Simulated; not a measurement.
# Collinear magnetic orders of KTiS2, part 2 of 2

Aim: find out whether KTiS2 carries moments, and which collinear order costs least.

Plane-wave spin-polarised DFT; first run at LDA with U = 1.8 eV on Ti d; each input names its own settings.

So far. Step 2 (Run 1 (ferro +)): The run ends ferromagnetic, with moments up to 0.791 μB.

In doubt: warnings of the run leave room for a lower electronic state (step 2), so energies may not be the lowest and differences between runs may mislead.

## 2. Run 1 (ferro +) (continued)

Level of this step: LDA with U = 1.8 eV on Ti d; plane-wave spin-polarised DFT, collinear, default PAW files, self-consistent single point.

ELF in the ac plane of the conventional cell at fractional y = 0.000, with atoms of K and Ti and S within 0.2 Å of it. It is the smooth field of the valence electrons, not physical close to the nuclei.

Ten even steps from '_' (0.01) to '@' (0.84), each cell a mean:
```
++++==::::==++++++--::--++++
....::==**%%%%%%%%##++--....
______..::----------::..____
________..::--==--::________
====::....::------......--==
@@@@@@%%++::____..--**%%@@@@
::++@@@@%%++::..--##@@@@##==
######++--..______::==**####
......::--========--::......
____..==**%%@@@@%%##++--..__
--::....::==++**++--::..::--
%%@@@@##==..______..++%%@@@@
@@@@%%**--________..==##@@@@
........--++**##**==::......
____..==**%%%%@@%%##++--..__
::::..::::::------::::....::
##%%%%##++::____..--++##%%%%
::++@@@@%%++::..--##@@@@##==
@@@@%%##==::______::++##@@@@
--::..__..--======::____..::
________..::::--::..________
____..::--==++++++==--....__
::::::--**%%%%%%%%##++--::::
==++++::..--======::::--++++
```
Columns run along a (3.7 Å), rows up along c (21.9 Å), edges of the conventional cell, whose origin can differ from the input's. Atoms in or near the plane, at fractional coordinates: K at (0.00, 0.50), Ti at (0.00, 0.00), S at (0.00, 0.73), S at (0.00, 0.27).

## 3. Start 2: antiferro q=(0,0,1/2) +−

Wavevectors q are in fractions of the reciprocal vectors of the first cell as typed.

Opposed moments come next; the k mesh has the same density, so that energies compare.

The shells start from the occupation matrices of the lowest run so far, in the hope that the orders share one orbital state.

This order needs a doubled cell of 8 atoms.

The input, input.yaml:

```yaml
crystal:
  lattice:
    - [1.8312779503, 1.0572888175, 7.2968701469]
    - [-1.8312779503, 1.0572888175, 7.2968701469]
    - [0.0, -4.2291552702, 14.5937402938]
  atoms:
    - { symbol: K, position: [0.5, 0.5, 0.25] }
    - { symbol: K, position: [0.5, 0.5, 0.75] }
    - { symbol: Ti, position: [0.0, 0.0, 0.0], spin: 1.0 }
    - { symbol: Ti, position: [0.0, 0.0, 0.5], spin: -1.0 }
    - { symbol: S, position: [0.729474, 0.729474, 0.364737] }
    - { symbol: S, position: [0.729474, 0.729474, 0.864737] }
    - { symbol: S, position: [0.270526, 0.270526, 0.135263] }
    - { symbol: S, position: [0.270526, 0.270526, 0.635263] }
magnetization:
  spin_polarized: true
kpoints:
  mp_grid: { grid: [10, 10, 5] }
hamiltonian:
  xc: lda
  hubbard:
    occupation_matrices:
      a1_more:
        matrix:
          - [0.8456, 0.0, 0.0, 0.0, 0.0]
          - [0.0, 0.2864, 0.0, 0.0, -0.0588]
          - [0.0, 0.0, 0.2864, -0.0588, 0.0]
          - [0.0, 0.0, -0.0588, 0.2073, 0.0]
          - [0.0, -0.0588, 0.0, 0.0, 0.2073]
      a1_less:
        matrix:
          - [0.0725, 0.0, 0.0, 0.0, 0.0]
          - [0.0, 0.2009, 0.0, 0.0, -0.0853]
          - [0.0, 0.0, 0.2009, -0.0853, 0.0]
          - [0.0, 0.0, -0.0853, 0.1649, 0.0]
          - [0.0, -0.0853, 0.0, 0.0, 0.1649]
    sites:
      - { site: 2, l: d, u_eff: 1.8, starting_ns: [{ spin: up, occupation_matrix: a1_more }, { spin: down, occupation_matrix: a1_less }] }
      - { site: 3, l: d, u_eff: 1.8, starting_ns: [{ spin: up, occupation_matrix: a1_less }, { spin: down, occupation_matrix: a1_more }] }
scf:
  occupations: { method: fermi_dirac, width: 0.1 }
  lower_state_search: "off"
checkpoint:
  write: ground.run
  compress: false
  write_wavefunctions: false
  write_every: 100000
```

The run is started by

```bash
dft run input.yaml --threads 2 --pin off --max-ram 5120MiB --backend cpu --events-out ev --progress --plain --runs-dir out
```

Numbers of over 12 decimals in the logs are rounded to 6 here.

The program printed:

```text
[...]
Crystal: 8 atoms, lattice volume = 169.537 Å³
Basis set: ecut = 420 eV, 3331 PW (Γ)
Bands: 42, of which v1, the nominal top of the filled ones, is band 33 counted from 1 (32 counted from 0)
Symmetry: 4 space group operations
[...]
k-points: 141 of 500
[...]
Starting moments: Σ|m| = 2 μB on 2 of 8 sites
Starting magnetic order: antiferromagnet; a translation exchanges its spin sublattices: spin-degenerate at every k-point
[...]
SCF iter   1: F=—  HF=-11382.696491 eV  |F-HF|=—  |Δ(HF+E_count)|=         —  Δρ=3.34e-2 (↑3.34e-2 ↓3.34e-2)  dr2=2.10e1  dr2_m=4.62e-1  M=0.000 μB ∫|m|=1.345 μB  β_m=0.30  ethr=3.10e-3  ⟨swp⟩=7.8  Hψ=28412  notcnv=0
[...]
SCF iter  20: F=-11379.465579 eV  HF=-11379.465579 eV  |F-HF|=1.26e-9  |Δ(HF+E_count)|=   3.19e-8  Δρ=8.41e-7 (↑8.41e-7 ↓8.41e-7)  dr2=5.38e-9  dr2_m=2.05e-10  M=0.000 μB ∫|m|=1.942 μB  ethr=1.52e-10  ⟨swp⟩=3.0  Hψ=12080  notcnv=0
SCF 1 converged in 20 iterations: F = -11379.465579 eV  dr2 = 5.38e-9
[...]
SCF converged after 20 iterations
Magnetization: 0.0000 μB (33.0000 up, 33.0000 down)
Absolute magnetization: 1.9403 μB (∫|ρ↑−ρ↓|, with the PAW one-centre terms)
[...]
Per-site moments (μB) at R_I (Å): [(-2.515106838024862e-17, 1.280774), (-4.243546621866241e-17, 1.280774), (0.722975, 1.040430), (-0.722975, 1.040430), (0.00468747, 1.040430), (-0.00468747, 1.040430), (-0.00468747, 1.040430), (0.00468747, 1.040430)]
Free energy (F): -11379.465579 eV
[...]
Internal energy: -11379.441604 eV  (E = F + TS)
E sigma→0 (E₀):  -11379.453591 eV
Entropy (-TS):   -0.023975 eV (-2.997 meV/atom)
Fermi energy:    8.052174 eV
[...]
--- Specified on-site occupations, and those of the state reported ---
  electrons in the specified blocks: 5.2742 specified, 5.2615 found
  site 3 (l=d) ↓: largest change of an orbital's occupation 0.0705; electrons 1.8330 specified, 1.7752 found; spectral distance 0.0714
  site 2 (l=d) ↑: largest change of an orbital's occupation 0.0705; electrons 1.8330 specified, 1.7752 found; spectral distance 0.0714
[...]
Occupation matrices written to <dir>
```

Wall time 1.8 min (2 threads of Arm Neoverse N1, shared host); peak memory 1.7 GiB; 3.6 min of CPU time.

Site moment by atom:

| atom | site moment (μB) |
| --- | --- |
| K1 | 0.000 |
| K2 | 0.000 |
| Ti3 | 0.723 |
| Ti4 | -0.723 |
| S5 | 0.005 |
| S6 | -0.005 |
| S7 | -0.005 |
| S8 | 0.005 |

The run ends antiferromagnetic, with moments up to 0.723 μB, 5.46 meV an atom above the first run in free energy.

## 4. The states side by side

Lowest of the starts tried; no proof of the ground state. Ranking, by row:

| typed order | final state | order kept | energy over the lowest (meV an atom) | energy (meV a magnetic atom) | largest moment (μB) | net moment (μB a cell) | atoms |
| --- | --- | --- | --- | --- | --- | --- | --- |
| ferro + | ferromagnetic | yes | 0 | 0 | 0.791 | 0.996 | 4 |
| antiferro q=(0,0,1/2) +- | antiferromagnetic | yes | 5.461 | 21.84 | 0.723 | 0 | 8 |

## 5. Results

```yaml
lowest_state_found: ferromagnetic (typed ferro +)
largest_site_moment_in_that_state: 0.791 μB
net_moment_a_cell_in_that_state: 1 μB
next_state: antiferromagnetic, 21.8 meV a magnetic atom higher
```

Of the runs that finished, the ferromagnetic state from the start «ferro +» lies lowest, with moments up to 0.791 μB, 22 meV a magnetic atom below the next, an antiferromagnetic state. A coupling run on the lowest state with moments reads a negative rotation (-0.077 meV a cell at q = (-0.50, -0.50, -0.50) of its cell, a point of a coarse mesh), so another order, collinear or not, may lie lower; for orders in the ranking the self-consistent energies outweigh this reading.

What this leaves open: Only 2 distinct end states were reached, which is no proof of the ground state: further patterns and wavevectors are not in the ranking. The cell is a computed entry of a database, at its computed volume; whether it is the phase that this substance takes at low temperature was not checked, so the results belong to this structure alone.

[Logs and program files are shortened in this print: banners, set-up blocks, solver, clock and traceback lines can be left out without a mark of their own.]

[Logs are printed without paths, hosts, clocks, repeated set-up lines and the standing remarks that a program may print on its own settings, such as how far it seeks lower states.]

[Hosts, paths, dates, database ids (printed as entryN), source tags and the programs' standing remarks are cut or masked in the printed files.]

[Where a cell is said to come from a database of computed structures, the database is the Materials Project.]
